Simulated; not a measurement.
# Calculated records

λ, α²F and ρ(T) of YbCdCu4 (F-43m). Symmetry: F-43m, No. 216, cubic system. The conventional cell has a = 7.075 Å, b = 7.075 Å, c = 7.075 Å, α = 90.00°, β = 90.00°, γ = 90.00°. Yb has 12 Cu at 2.93 Å and 4 Cd at 3.06 Å nearest. Nearest to Cd lie 12 Cu at 2.93 Å and 4 Yb at 3.06 Å. Cu has 6 Cu at 2.49 to 2.51 Å and 3 Cd at 2.93 Å and 3 Yb at 2.93 Å nearest. Farther neighbours are not listed. The calculation used DFT PBEsol, scalar-relativistic, plane waves, PAW; PAW set soft_1, with cutoff 420 eV, 6×6×6 k-mesh, Methfessel-Paxton occupations, smearing width 0.2 eV, 12×12×12 scattering mesh, 2×2×2 q-mesh, PAW set soft 1 in one of its runs. The run is PBEsol, q 2×2×2, k 6×6×6, scattering 12×12×12 (scattering mesh 12×12×12). The coupling constant λ is 0.166 and the log mean phonon energy ħω_log is 14.3 meV. The states at the Fermi level are 2.43 states/eV/spin/cell and the resistivity at 300 K is 34.2 μΩ cm. The Drude plasma energy is 2.43 eV, the resistivity times mean free path is 23.4 × 10⁻¹⁶ Ω m² and the change between its two finest scattering meshes is λ 60 %, resistivity at 300 K 132 %. The time of that run is 11 min. It took 7 runs, 27 min in all on 8 threads of Arm Neoverse V2, shared host (the runs of this entry). On the last rung that gave a resistivity at the base settings (q 2×2×2, k 6×6×6, scattering 12×12×12), YbCdCu4 (F-43m) has λ = 0.17 and a phonon-limited resistivity of 34.2 μΩ cm at 300 K. The program's warnings: phonon interpolation lacks quadrupole term. The resistivity is not converged: the component that moves most changes by 132 % between the two finest meshes at 300 K. In the run quoted no mode is imaginary at the wavevectors of the 2×2×2 mesh; wavevectors off that mesh are interpolated. Only scattering by harmonic phonons counts; impurities, grain boundaries and thermal expansion are left out. The 4f states of Yb are treated as bands, without U; where they hold local moments or sit near the Fermi level, these numbers describe another metal than the real one.

[Hosts, paths, dates, database ids (printed as entryN), source tags and the programs' standing remarks are cut or masked in the printed files.]
